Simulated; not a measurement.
## Moving the knobs of a GW run on VBiO4 (I4_1/a)

Aim: change settings of a G0W0 run on VBiO4 (I4_1/a) and see what moves.

Method: G0W0 on PBE, plane waves, PAW; PAW set soft_1.

**1. The starting structure**

It takes space group I4_1/a (No. 88, tetragonal). Conventional cell: a = 5.122 Å, b = 5.122 Å, c = 11.592 Å, α = 90.00°, β = 90.00°, γ = 90.00°. Nearest to V lie 4 O at 1.73 Å. Nearest to Bi lie 8 O at 2.42 to 2.47 Å. O has 1 V at 1.73 Å and 2 Bi at 2.42 to 2.47 Å nearest. Farther neighbours and most contacts between anions are not listed.

The cell and positions are those that the Materials Project relaxed with its own functionals (PBE, PBE+U or r2SCAN), kept fixed. Spin-orbit coupling is left out unless a step names it.

**2. The base run: 4×4×4 mesh, 345 empty bands, screening to 100 eV, PAW set soft_1 files**

Now the one-shot GW correction: screening in the RPA, then the self-energy of the levels asked for. This step takes PAW set soft_1 files.

Input file input.yaml:

```yaml
crystal:
  lattice:
    - [-2.56105292, 2.56105292, 5.7960647]
    - [2.56105292, -2.56105292, 5.7960647]
    - [2.56105292, 2.56105292, -5.7960647]
  atoms:
    - { symbol: V, position: [0.5, 0.5, 0.0] }
    - { symbol: V, position: [0.25, 0.75, 0.5] }
    - { symbol: Bi, position: [0.0, 0.0, 0.0] }
    - { symbol: Bi, position: [0.75, 0.25, 0.5] }
    - { symbol: O, position: [0.17085109, 0.56190276, 0.89100626] }
    - { symbol: O, position: [0.31190276, 0.9208965, 0.89105167] }
    - { symbol: O, position: [0.02984483, 0.42085109, 0.10894833] }
    - { symbol: O, position: [0.6708965, 0.27984483, 0.10899374] }
    - { symbol: O, position: [0.0791035, 0.97015517, 0.39100626] }
    - { symbol: O, position: [0.72015517, 0.82914891, 0.39105167] }
    - { symbol: O, position: [0.57914891, 0.68809724, 0.60899374] }
    - { symbol: O, position: [0.43809724, 0.3291035, 0.60894833] }
kpoints:
  mp_grid: { grid: [4, 4, 4] }
hamiltonian:
  xc: pbe
  pseudopotentials: { kind: paw, paw: { folder: soft_1 } }
scf:
  occupations: { method: fixed }
gw:
  n_empty_bands: 345
  ecut_chi: 100
  qp_bands: [v4, c4]
  qp_kpoints: band_edges
  screening: { model: contour_deformation }
```

Run with:

```console
$ dft run input.yaml --threads 3 --pin off --max-ram 92160MiB --backend cuda --events-out ev --progress --plain --runs-dir out --devices 1 --max-vram 13GiB
```

Numbers of over 12 decimals in the logs are rounded to 6 here.

Output:

```text
GPUs: using 1 of 1 available (devices: 1).
Engine: dft, x86_64-unknown-linux-gnu
Pseudopotentials: kind: paw
Pseudopotential: V, paw, valence charge 13, recommended cutoff 420 eV (normal), soft_1/V.paw
Pseudopotential: Bi, paw, valence charge 15, recommended cutoff 420 eV (normal), soft_1/Bi.paw
Pseudopotential: O, paw, valence charge 6, recommended cutoff 420 eV (normal), soft_1/O.paw
Functional definition: PBE
  parameter kappa = 0.804
  parameter beta = 0.066725
  exchange = pbe_x(kappa = kappa, mu = beta*pi^2/3)
  correlation = pbe_c(beta = beta)
device memory: the entry about to start is reckoned to put 4.2 GiB on a device that reports 49.1 GiB free (of which the cap on the GPU budget leaves the run 13.0 GiB)
GPU FFT provider: cuFFT
GPU libraries: cuBLAS 13.8.2, cuFFT 12.4.0, cuSOLVER 12.3.4
Crystal: 12 atoms, lattice volume = 152.065 Å³
Basis set: ecut = 420 eV, 2995 PW (Γ)
Bands: 64, of which v1, the nominal top of the filled ones, is band 52 counted from 1 (51 counted from 0)
Symmetry: 8 space group operations
Space group: I41/a (ITA 88), of the structure as read, at distance tolerance 5.3e-5 Å
k-points: 14 of 64
Non-local potential: V, projectors of the file, l = 0: 3, l = 1: 2, l = 2: 3, l = 3: 1
Non-local potential: Bi, projectors of the file, l = 0: 2, l = 1: 2, l = 2: 2, l = 3: 1
Non-local potential: O, projectors of the file, l = 0: 2, l = 1: 2, l = 2: 1
PAW form: soft (Blöchl's): semilocal exchange-correlation on the pseudo side does not see the compensation charge
PAW one-centre angular grid: V, 590 points (default); XC on 64 Gauss nodes
PAW one-centre angular grid: Bi, 590 points (default); XC on 64 Gauss nodes
PAW one-centre angular grid: O, 110 points (default); XC on 64 Gauss nodes
Initial density: superposition of atomic densities (chi_scale 0.1, normalization cell, long waves kept (reshape's long-wave potential 0.01 eV rms))
Initial wavefunctions: pseudopotential atomic-orbital guess
GPU buffer pool allocated for 110592 grid points (all kernels)
GPU transforms: local potential and band sums: pruned to the plane-wave sphere, on 45×45×45
Functional: x = pbe(κ = 0.804, μ = 0.219515), c = pbe(β = 0.066725)
SCF iter   1: F=—  HF=-35169.242722 eV  |F-HF|=—  |Δ(HF+E_count)|=         —  Δρ=7.90e-2  dr2=1.66e1  ethr=3.10e-3  ⟨swp⟩=4.0  Hψ=2631  notcnv=0  defer=110
preconditioner: auto → Resta (q_TF=auto, 2.561 Å⁻¹)  ε∞=5.5  [insulator: Δε(μ)=1.398 eV  Ē_g=13.342 eV  n_scr=36 (ndim 8)  ℏωp=28.2 eV  f_vac=0.000  ε∞_Penn≈5.5]
SCF iter   2: F=—  HF=-35167.738403 eV  |F-HF|=—  |Δ(HF+E_count)|=    1.50e0  Δρ=7.33e-2  dr2=8.02e0  ethr=3.10e-3  ⟨swp⟩=3.0  Hψ=2186  notcnv=0  defer=122
[...]
NSCF: frozen V_eff on 1 k-points
SCF converged after 10 iterations
Free energy (F): -35166.499152 eV
Harris-Foulkes:  -35166.499152 eV  (|F-HF|=1.86e-8)
Internal energy: -35166.499152 eV  (E = F + TS)
E sigma→0 (E₀):  -35166.499152 eV
Fermi energy:    8.798492 eV
--- Per-component energies (eV) ---
  E_band       = -668.444450
  E_kinetic    = 2434.352175
  E_local      = -7668.920680  (includes V_loc(G=0)·N_el)
  E_nonlocal   = 1393.957771
  E_hartree    = 2898.160599
  E_xc         = -1109.836961
  E_vxc        = -1287.635002  (∫ρ·V_xc dr)
  E_paw        = -24863.627770  (= ΣΔE_a)
  E_vpaw       = -1336.521285  (= ΣTr[D̂ρ^β])
  E_aug_tail   = 0.008582  (compensation charges beyond the density's cutoff)
  E_ewald      = -8250.592868
  E_smearing   = -0.000000  (= −TS)
  E_closure    = -0.000000  (closes the sum)
  Σ components = -35166.499152   (vs F -35166.499152, Δ=0.00e0)
--- Band table (eV; the first three rows and the last of 14) ---
  k-point 0: bands = [... 48 lower, 7.8973, 8.1675, 8.1675, 8.3826, 11.2350, 11.6956, 11.9455, 12.2137, ... 8 higher]
  k-point 1: bands = [... 48 lower, 7.7335, 7.8526, 8.2473, 8.7475, 11.4027, 11.4819, 11.5959, 11.9156, ... 8 higher]
  k-point 2: bands = [... 48 lower, 7.9235, 7.9235, 8.5614, 8.5614, 11.6199, 11.6199, 11.8655, 11.8655, ... 8 higher]
  k-point 13: bands = [... 48 lower, 7.8879, 7.8879, 8.1049, 8.1049, 11.7739, 11.7739, 11.8534, 11.8534, ... 8 higher]
--- G₀W₀: contour deformation, 6 samples at zero and on the imaginary axis and 1 off it, 64 q-points, 345 empty bands' worth ---
  eigenvalues of the whole cell's RPA ε∞ on this k-mesh (on a slab, of 1 + 4πα/V) = 6.0993, 7.3148, 7.3148; static W/v taken at q = 0 is 0.143344
  bands read: the sum over 397 bands ends inside a degenerate multiplet in 4 slots, whose members it reads at an even weight; the widest, k=2: bands 397 to 398 (counted from 1) at 1/2 each
  gw.qp_kpoints: band_edges: 14 of 14 stored k-points solved, in 1 pass; an edge of the gap read off the rows below is read off those points alone
    ik  band        ε_KS         Σx   Σc(E_QP)       V_xc       Z   E_QP_lin       E_QP  E_QP is
     0    49      7.8973   -23.7982     3.3573   -20.3640  0.7242     7.8203     7.8204  root
     0    50      8.1675   -25.6311     4.8804   -20.5799  0.7098     7.9961     7.9967  root
     0    51      8.1675   -25.6311     4.8804   -20.5799  0.7098     7.9961     7.9967  root
     0    52      8.3826   -25.8368     4.3859   -21.3616  0.7219     8.2931     8.2933  root
     0    53     11.2350   -15.9519    -5.8125   -23.0568  0.7218    12.5664    12.5274  root
     0    54     11.6956   -16.6054    -5.8203   -23.7569  0.7158    13.0722    13.0268  root
     0    55     11.9455   -17.2094    -6.3310   -24.8968  0.6850    13.3742    13.3018  root
     0    56     12.2137   -17.4396    -6.2052   -24.9346  0.6838    13.5804    13.5036  root
[...]
13    53     11.7739   -17.0069    -6.1877   -24.5359  0.6945    13.1772    13.1152  root
    13    54     11.7739   -17.0069    -6.1877   -24.5359  0.6945    13.1772    13.1152  root
    13    55     11.8534   -16.8140    -6.0908   -24.2603  0.7026    13.2645    13.2090  root
    13    56     11.8534   -16.8140    -6.0908   -24.2603  0.7026    13.2645    13.2090  root
```

The job ended after 72 s (1 × NVIDIA H100 80GB HBM3 (shared by 6 runs) with 3 threads of AMD EPYC 7R13 (Zen 3), shared host; peak memory 1.7 GiB).

Numbers from this step:

| Property | Result |
| --- | --- |
| bands summed | 397 |
| RPA ε∞ on this mesh (eigenvalues) | 6.099, 7.315, 7.315 |
| plane waves in the screening matrix | 353 |
| q-points in the mesh | 64 |
| G0W0 gap on the mesh | 3.494 eV |
| k of the valence top | 0, 0.25, 0.25 |
| k of the conduction bottom | 0, -0.5, 0 |
| starting gap on the mesh | 2.217 eV |
| Z at the valence top | 0.7374 |
| Z at the conduction bottom | 0.7191 |
| least direct G0W0 gap on the computed points | 3.495 eV |

The gap on the mesh goes from 2.22 eV to 3.49 eV, a correction of +1.28 eV. Between the two edge states, bare exchange in place of the xc potential would open the gap by 10.53 eV, and correlation takes back 9.25 eV.

**3. Variant: potentials**

Other atomic data (norm-conserving) test the pseudisation: the cutoff goes from 420 to 1240 eV, with the same valence electrons.

This step: G0W0 on PBE, plane waves, norm-conserving pseudopotentials.

Changes to input.yaml since step 2:

```diff
@@ -22,3 +22,3 @@
   xc: pbe
-  pseudopotentials: { kind: paw, paw: { folder: soft_1 } }
+  pseudopotentials: { kind: nc }
 scf:
```

Output:

```text
GPUs: using 1 of 1 available (devices: 1).
[...]
GPU FFT provider: cuFFT
GPU libraries: cuBLAS 13.8.2, cuFFT 12.4.0, cuSOLVER 12.3.4
Crystal: 12 atoms, lattice volume = 152.065 Å³
Basis set: ecut = 1240 eV, 15117 PW (Γ)
Bands: 64, of which v1, the nominal top of the filled ones, is band 52 counted from 1 (51 counted from 0)
[... 1 set-up line as in the run before ...]
[...]
k-points: 14 of 64
[...]
GPU buffer pool allocated for 512000 grid points (all kernels)
[...]
SCF iter   1: F=—  HF=-12351.828257 eV  |F-HF|=—  |Δ(HF+E_count)|=         —  Δρ=8.24e-2  dr2=1.57e1  ethr=3.10e-3  ⟨swp⟩=5.2  Hψ=3086  notcnv=0  defer=134
[...]
SCF iter   9: F=-12348.587349 eV  HF=-12348.587349 eV  |F-HF|=5.21e-8  |Δ(HF+E_count)|=   4.64e-6  Δρ=7.02e-6  dr2=7.68e-8  ethr=9.62e-11  ⟨swp⟩=9.6  Hψ=4419  notcnv=0
SCF 1 converged in 9 iterations: F = -12348.587349 eV  dr2 = 7.68e-8
[...]
0    49      7.9740   -23.8038     3.3649   -20.3548  0.7242     7.8899     7.8901  root
     0    50      8.2484   -25.6324     4.8761   -20.5715  0.7099     8.0629     8.0636  root
     0    51      8.2484   -25.6324     4.8761   -20.5715  0.7099     8.0629     8.0636  root
     0    52      8.4626   -25.8496     4.3844   -21.3650  0.7219     8.3622     8.3624  root
     0    53     11.3222   -15.9006    -5.8004   -22.9896  0.7225    12.6492    12.6107  root
     0    54     11.7867   -16.5627    -5.8162   -23.7072  0.7163    13.1598    13.1149  root
     0    55     12.0344   -17.1797    -6.3297   -24.8607  0.6853    13.4572    13.3858  root
     0    56     12.3034   -17.4155    -6.2061   -24.9083  0.6840    13.6662    13.5902  root
[...]
13    53     11.8626   -16.9743    -6.1791   -24.4893  0.6949    13.2596    13.1985  root
    13    54     11.8626   -16.9743    -6.1791   -24.4893  0.6949    13.2596    13.1985  root
    13    55     11.9464   -16.7774    -6.0937   -24.2244  0.7029    13.3545    13.2997  root
    13    56     11.9464   -16.7774    -6.0937   -24.2244  0.7029    13.3545    13.2997  root
[key lines of the parts left out:]
SCF converged after 9 iterations
Free energy (F): -12348.587349 eV
Fermi energy:    8.875540 eV
```

Elapsed: 1.8 min, on 1 × NVIDIA H100 80GB HBM3 (shared by 6 runs) with 3 threads; peak memory 3.2 GiB; 2.9 min of CPU time.

The G0W0 gap on the mesh is 3.505 eV.

Against the base:

```
setting            base          variant
  files  PAW set soft_1  norm-conserving
```

```
                                    quantity  variant   base
                    starting gap on the mesh    2.223  2.217
                        G0W0 gap on the mesh    3.505  3.494
least direct G0W0 gap on the computed points    3.506  3.495
                        Z at the valence top    0.737  0.737
                  Z at the conduction bottom    0.720  0.719
```

**4. Variant: potentials**

This step: G0W0 on PBE, plane waves, PAW.

Changes to input.yaml since step 3:

```diff
@@ -22,3 +22,3 @@
   xc: pbe
-  pseudopotentials: { kind: nc }
+  pseudopotentials: { kind: paw, source: dft }
 scf:
```

Output:

```text
GPUs: using 1 of 1 available (devices: 1).
[...]
GPU FFT provider: cuFFT
GPU libraries: cuBLAS 13.8.2, cuFFT 12.4.0, cuSOLVER 12.3.4
Crystal: 12 atoms, lattice volume = 152.065 Å³
Basis set: ecut = 930 eV, 9761 PW (Γ)
Bands: 72, of which v1, the nominal top of the filled ones, is band 60 counted from 1 (59 counted from 0)
[... 1 set-up line as in the run before ...]
[...]
k-points: 14 of 64
[...]
GPU buffer pool allocated for 512000 grid points (all kernels)
[...]
SCF iter   1: F=—  HF=-42517.685142 eV  |F-HF|=—  |Δ(HF+E_count)|=         —  Δρ=7.74e-2  dr2=1.15e1  ethr=3.10e-3  ⟨swp⟩=4.2  Hψ=2885  notcnv=0  defer=115
[...]
SCF iter  10: F=-42515.002325 eV  HF=-42515.002325 eV  |F-HF|=1.59e-8  |Δ(HF+E_count)|=   3.26e-8  Δρ=5.51e-6  dr2=3.64e-8  ethr=8.33e-11  ⟨swp⟩=8.2  Hψ=4079  notcnv=0
SCF 1 converged in 10 iterations: F = -42515.002325 eV  dr2 = 3.64e-8
[...]
0    57      8.5257   -23.7866     3.3533   -20.3559  0.7239     8.4482     8.4483  root
     0    58      8.7986   -25.6236     4.8727   -20.5697  0.7097     8.6166     8.6174  root
     0    59      8.7986   -25.6236     4.8727   -20.5697  0.7097     8.6166     8.6174  root
     0    60      9.0121   -25.8299     4.3793   -21.3557  0.7217     8.9171     8.9173  root
     0    61     11.8587   -15.9533    -5.8272   -23.0564  0.7215    13.1720    13.1347  root
     0    62     12.3202   -16.6076    -5.8360   -23.7594  0.7155    13.6797    13.6359  root
     0    63     12.5694   -17.2154    -6.3418   -24.9001  0.6847    13.9817    13.9123  root
     0    64     12.8409   -17.4485    -6.2125   -24.9398  0.6834    14.1945    14.1198  root
[...]
13    61     12.3983   -17.0130    -6.1996   -24.5411  0.6942    13.7863    13.7268  root
    13    62     12.3983   -17.0130    -6.1996   -24.5411  0.6942    13.7863    13.7268  root
    13    63     12.4783   -16.8176    -6.1028   -24.2616  0.7023    13.8730    13.8195  root
    13    64     12.4783   -16.8176    -6.1028   -24.2616  0.7023    13.8730    13.8195  root
[key lines of the parts left out:]
SCF converged after 10 iterations
Free energy (F): -42515.002325 eV
Fermi energy:    9.430311 eV
```

Wall time 1.8 min (1 × NVIDIA H100 80GB HBM3 (shared by 6 runs) with 3 threads); peak memory 2.6 GiB; 3.3 min of CPU time.

The G0W0 gap on the mesh is 3.470 eV.

Against the base:

```
setting            base   variant
  files  PAW set soft_1  hard PAW
```

```
                                    quantity  variant   base
                    starting gap on the mesh    2.209  2.217
                        G0W0 gap on the mesh    3.470  3.494
least direct G0W0 gap on the computed points    3.471  3.495
                        Z at the valence top    0.737  0.737
                  Z at the conduction bottom    0.719  0.719
```

**5. Variant: frequency model**

A plasmon pole stands in for the full frequency dependence of the screening; this run shows what that costs in accuracy.

This step: G0W0 on PBE, plane waves, PAW; PAW set soft_1.

Changes to input.yaml since step 4:

```diff
@@ -22,3 +22,3 @@
   xc: pbe
-  pseudopotentials: { kind: paw, source: dft }
+  pseudopotentials: { kind: paw, paw: { folder: soft_1 } }
 scf:
@@ -30,2 +30,2 @@
   qp_kpoints: band_edges
-  screening: { model: contour_deformation }
+  screening: { model: godby_needs }
```

Output:

```text
GPUs: using 1 of 1 available (devices: 1).
[...]
GPU FFT provider: cuFFT
GPU libraries: cuBLAS 13.8.2, cuFFT 12.4.0, cuSOLVER 12.3.4
Crystal: 12 atoms, lattice volume = 152.065 Å³
Basis set: ecut = 420 eV, 2995 PW (Γ)
Bands: 64, of which v1, the nominal top of the filled ones, is band 52 counted from 1 (51 counted from 0)
[... 1 set-up line as in the run before ...]
[...]
k-points: 14 of 64
[...]
GPU buffer pool allocated for 110592 grid points (all kernels)
[...]
SCF iter   1: F=—  HF=-35169.242722 eV  |F-HF|=—  |Δ(HF+E_count)|=         —  Δρ=7.90e-2  dr2=1.66e1  ethr=3.10e-3  ⟨swp⟩=4.0  Hψ=2631  notcnv=0  defer=110
[...]
SCF iter  10: F=-35166.499152 eV  HF=-35166.499152 eV  |F-HF|=1.86e-8  |Δ(HF+E_count)|=   2.33e-7  Δρ=4.03e-6  dr2=2.95e-8  ethr=9.62e-11  ⟨swp⟩=9.2  Hψ=3044  notcnv=0
SCF 1 converged in 10 iterations: F = -35166.499152 eV  dr2 = 2.95e-8
[...]
0    49      7.8973   -23.7982     3.3821   -20.3640  0.7729     7.8452     7.8452  root
     0    50      8.1675   -25.6311     4.9188   -20.5799  0.7606     8.0350     8.0351  root
     0    51      8.1675   -25.6311     4.9188   -20.5799  0.7606     8.0350     8.0351  root
     0    52      8.3826   -25.8368     4.4456   -21.3616  0.7654     8.3529     8.3529  root
     0    53     11.2350   -15.9519    -5.6947   -23.0568  0.7703    12.6578    12.6451  root
     0    54     11.6956   -16.6054    -5.6781   -23.7569  0.7667    13.1837    13.1689  root
     0    55     11.9455   -17.2094    -6.0900   -24.8968  0.7503    13.5630    13.5428  root
     0    56     12.2137   -17.4396    -5.9332   -24.9346  0.7510    13.7891    13.7755  root
[...]
13    53     11.7739   -17.0069    -5.9803   -24.5359  0.7568    13.3430    13.3226  root
    13    54     11.7739   -17.0069    -5.9803   -24.5359  0.7568    13.3430    13.3226  root
    13    55     11.8534   -16.8140    -5.9033   -24.2603  0.7594    13.4132    13.3965  root
    13    56     11.8534   -16.8140    -5.9033   -24.2603  0.7594    13.4132    13.3965  root
[key lines of the parts left out:]
SCF converged after 10 iterations
Free energy (F): -35166.499152 eV
Fermi energy:    8.798492 eV
```

Run time: 68 s. Hardware: 1 × NVIDIA H100 80GB HBM3 (shared by 6 runs) with 3 threads; peak memory 2.8 GiB.

The G0W0 gap on the mesh is 3.533 eV.

Against the base:

```
        setting                 base       variant
frequency model  contour deformation  plasmon pole
```

```
                                    quantity  variant   base
                    starting gap on the mesh    2.217  2.217
                        G0W0 gap on the mesh    3.533  3.494
least direct G0W0 gap on the computed points    3.533  3.495
                        Z at the valence top    0.777  0.737
                  Z at the conduction bottom    0.770  0.719
```

**6. Results**

| Quantity | Value |
| --- | --- |
| base | 3.49 eV, 72 s |
| potentials | 3.51 eV, 1.8 min |
| potentials | 3.47 eV, 1.8 min |
| frequency model | 3.53 eV, 68 s |

What this shows: Potentials: the gap moves by +0.01 eV (the plane-wave cutoff goes from 420 to 1240 eV). Potentials: the gap moves by −0.02 eV (the plane-wave cutoff goes from 420 to 930 eV). Frequency model: the gap moves by +0.04 eV. All runs here use a coarse mesh and modest cutoffs; they test settings and are not final values. Where an edge is built on 6p states of lead, bismuth or thallium, scalar-relativistic gaps usually stand too wide, by a few tenths to over one eV. The runs have no spin polarisation. For a closed low-spin shell that is the natural state; where a d or f shell is open it is a constraint, and the gap is then not the crystal's own. With d states at the gap, one-shot GW leans hard on its start. The many-body steps are scalar-relativistic: spin-orbit coupling is not in them.

[Paths, hosts, dates, memory and timing lines, banners, echoed tables and standing remarks are left out of the program output.]

[Logs are printed without paths, hosts, clocks, repeated set-up lines and the standing remarks that a program may print on its own settings, such as how far it seeks lower states.]

[Runs of the session that timed out or met a known fault of the program may be left out.]

[Cells called generated may have been cut or substituted from an entry of the Crystallography Open Database or the Materials Project.]

[Hosts, paths, dates, database ids (printed as entryN), source tags and the programs' standing remarks are cut or masked in the printed files.]
